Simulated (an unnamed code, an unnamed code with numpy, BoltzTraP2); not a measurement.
# Strain and the band edges of Ga2AsP, part 2 of 2

Wanted: volume and shear deformation potentials of Ga2AsP, with elastic constants from the same runs. The cell was relaxed beforehand at this level; its volume lies 0.5 % under that of the starting entry.

unnamed code; DFT PBEsol, scalar-relativistic, plane waves, PAW.

So far. Step 5 (Strained cell: uniform, -0.5 %): The pressure is 1.20 GPa.

**8. Strained cell: along z, +0.5 % (continued)**

From the run's Fermi level; bands 1 to 23 are filled. Levels at the listed points:

| k1 | k2 | k3 | band 21 (eV) | band 22 (eV) | band 23 (eV) | band 24 (eV) | band 25 (eV) | band 26 (eV) |
| --- | --- | --- | --- | --- | --- | --- | --- | --- |
| 0 | 0 | 0 | -0.6101 | -0.4567 | -0.4567 | 0.4566 | 0.7446 | 3.158 |
| 0 | 0.5 | 0.5 | -3.273 | -1.714 | -1.654 | 0.6114 | 0.8638 | 1.119 |
| 0.5 | 0 | 0.5 | -3.273 | -1.714 | -1.654 | 0.6114 | 0.8638 | 1.119 |
| 0.5 | 0.5 | 0 | -3.273 | -1.714 | -1.654 | 0.6114 | 0.8638 | 1.119 |
| 0 | 0 | 0 | -0.6101 | -0.4567 | -0.4567 | 0.4566 | 0.7446 | 3.158 |

**9. Strained cell: along z, -0.5 %**

The same strain reversed: the difference of the two runs gives the linear term.

The cell differs from the one that the last finished run ended in (a 6.827 → 6.767 Å, b 6.827 → 6.767 Å, c 6.827 → 6.767 Å, α 33.4 → 33.7°, β 33.4 → 33.7°, γ 33.4 → 33.7°).

Input file input.yaml:

```yaml
crystal:
  lattice:
    - [1.961064327, 1.1322208506, 6.3765293805]
    - [-1.961064327, 1.1322208506, 6.3765293805]
    - [0.0, -2.2644422006, 6.3765292927]
  atoms:
    - { symbol: Ga, position: [0.002495738, 0.002495738, 0.002495738] }
    - { symbol: Ga, position: [0.4974230338, 0.4974230338, 0.4974230338] }
    - { symbol: P, position: [0.3748854151, 0.3748854151, 0.3748854151] }
    - { symbol: As, position: [0.8751958131, 0.8751958131, 0.8751958131] }
kpoints:
  mp_grid: { grid: [6, 6, 6] }
hamiltonian:
  xc: pbesol
scf:
  occupations: { method: gaussian, width: 0.01 }
  n_extra_bands: 8
output:
  forces: true
  stress: true
  eigenvalues: true
  eigenstates:
    kpoints:
      - [0.0, 0.0, 0.0]
      - [0.0, 0.5, 0.5]
      - [0.5, 0.0, 0.5]
      - [0.5, 0.5, 0.0]
      - [0.0, 0.0, 0.0]
  write_potential: true
  volumetric_format: npy
relax:
  adjacent_minimum: "off"
  f_tol: 0.002
  max_steps: 30
```

Launch:

```console
$ dft run input.yaml --threads 2 --pin off --max-ram 5120MiB --backend cpu --events-out ev --progress --plain --runs-dir out
```

Numbers of over 12 decimals in the logs are rounded to 6 here.

Log:

```text
[...]
Crystal: 4 atoms, lattice volume = 84.949 Å³
Basis set: ecut = 420 eV, 1701 PW (Γ), FFT grids on a1−a2, a2, −a2+a3, exchange–correlation on 54×96×54 points (8 copies of the dense FFT grid, shifted against one another)
Bands: 31, of which v1, the nominal top of the filled ones, is band 23 counted from 1 (22 counted from 0)
Symmetry: 6 space group operations
[...]
--- Relaxed structure (4 steps of the walk, 4 accepted, 0 SCFs on fresh bases) ---
  F+E_penalty+E_count = -13040.85602272 eV   max|allowed force component| = 9.184e-4 eV/Å
  atoms:
    - { symbol: Ga, position: [0.0026106, 0.0026106, 0.0026106] }
    - { symbol: Ga, position: [0.497556, 0.497556, 0.497556] }
    - { symbol: P, position: [0.374752, 0.374752, 0.374752] }
    - { symbol: As, position: [0.875082, 0.875082, 0.875082] }
[key lines of the parts left out:]
SCF converged after 3 iterations
Free energy (F): -13040.856023 eV
Fermi energy:    8.230640 eV
P = ⅓ Tr σ = 0.3920 GPa (3.920 kbar)
```

Run time: 11 s. Hardware: 2 threads of Intel Xeon Platinum 8488C (Sapphire Rapids), shared host; peak memory 0.46 GiB; 21 s of CPU time.

From the run's Fermi level; bands 1 to 23 are filled. Levels at the listed points:

| k1 | k2 | k3 | band 21 (eV) | band 22 (eV) | band 23 (eV) | band 24 (eV) | band 25 (eV) | band 26 (eV) |
| --- | --- | --- | --- | --- | --- | --- | --- | --- |
| 0 | 0 | 0 | -0.5644 | -0.4926 | -0.4926 | 0.4925 | 0.7083 | 3.114 |
| 0 | 0.5 | 0.5 | -3.29 | -1.698 | -1.681 | 0.6639 | 0.8294 | 1.117 |
| 0.5 | 0 | 0.5 | -3.29 | -1.698 | -1.681 | 0.6639 | 0.8294 | 1.117 |
| 0.5 | 0.5 | 0 | -3.29 | -1.698 | -1.681 | 0.6639 | 0.8294 | 1.117 |
| 0 | 0 | 0 | -0.5644 | -0.4926 | -0.4926 | 0.4925 | 0.7083 | 3.114 |

**10. Deformation potentials**

Levels of different cells share no zero. Differences between bands need none; single edges are taken against a deep semicore band.

This step: DFT PBEsol, scalar-relativistic, plane waves, PAW (unnamed code with numpy post-processing).

Numbers from this step:

- modulus for uniform scaling (Voigt): 76.8 GPa
- conduction volume potential: -7.63 eV, from the deepest semicore band
- valence volume potential: -1.124 eV, from the deepest semicore band
- longitudinal constants: 149, 149, 158.4 GPa, along x, y and z of the run's Cartesian frame, ions relaxed
- effective acoustic potentials: 7.27, 3.42 eV, electrons and holes, as the scattering model takes them: the volume part, with a shear part where a uniaxial potential or b and d were obtained; below cubic symmetry the r.m.s. over the strain directions that were run, each counted once
- bulk modulus: 76.8 GPa
- volume deformation potential of the gap: -6.506 eV, dE_gap/dlnV
- pressure coefficient of the gap: 84.7 meV/GPa

Central differences at +-0.005; hydro per unit volume strain; mean over a degenerate set; potential at the nuclei: smooth potential under a Gaussian of 0.2 Å, mean over atoms; neither reference gives absolute potentials. Deformation, by row:

| strain | band | point | kx (Å⁻¹) | ky (Å⁻¹) | kz (Å⁻¹) | dE/d(strain), from the electrostatic potential at the nuclei (eV) | the same from the deepest semicore band (eV) | lowest branch less the mean (eV) | highest branch less the mean (eV) |
| --- | --- | --- | --- | --- | --- | --- | --- | --- | --- |
| hydro | conduction | Γ | 0 | 0 | 0 | - | -7.63 | - | - |
| hydro | conduction | F | 0.801 | 0.462 | -0.327 | - | -3.424 | - | - |
| hydro | valence | Γ | 0 | 0 | 0 | - | -1.124 | 0 | 0 |
| xx | conduction | Γ | 0 | 0 | 0 | - | -8.734 | - | - |
| xx | conduction | F | 0.801 | 0.462 | -0.327 | - | 1.23 | - | - |
| xx | conduction | F | 0 | -0.925 | -0.327 | - | -7.226 | - | - |
| xx | valence | Γ | 0 | 0 | 0 | - | -2.549 | -3.724 | 3.724 |
| zz | conduction | Γ | 0 | 0 | 0 | - | -5.42 | - | - |
| zz | conduction | F | 0.801 | 0.462 | -0.327 | - | -7.086 | - | - |
| zz | valence | Γ | 0 | 0 | 0 | - | 1.757 | 0 | 0 |

One per cent more volume, by uniform scaling, moves the gap of 0.96 eV by -65 meV.

**11. Summary of results**

```yaml
modulus_for_uniform_scaling_voigt: 76.8 GPa
conduction_volume_potential: -7.63 eV, from the deepest semicore band
valence_volume_potential: -1.124 eV, from the deepest semicore band
longitudinal_constants: 149, 149, 158.4 GPa, along x, y and z of the run's Cartesian frame, ions relaxed
effective_acoustic_potentials: 7.27, 3.42 eV, electrons and holes, as the scattering model takes them: the volume part, with a shear part where a uniaxial potential or b and d were obtained; below cubic symmetry the r.m.s. over the strain directions that were run, each counted once
bulk_modulus: 76.8 GPa
volume_deformation_potential_of_the_gap: -6.506 eV, dE_gap/dlnV
pressure_coefficient_of_the_gap: 84.7 meV/GPa
```

What this shows: The gap changes by -6.51 eV per unit of uniform volume strain, and by 85 meV per GPa of hydrostatic pressure. Uniform shrinking of the cell opens the gap. Differences between bands need no reference. Shifts of a single edge depend on the reference, and the one used here is not absolute. Spin–orbit coupling is left out, which can shift and split bands of the heavier elements.

[Launcher and loader lines and one remark on files are left out of these logs.]

[Logs are printed without paths, hosts, clocks, repeated set-up lines and the standing remarks that a program may print on its own settings, such as how far it seeks lower states.]

[Hosts, paths, dates, database ids (printed as entryN), source tags and the programs' standing remarks are cut or masked in the printed files.]
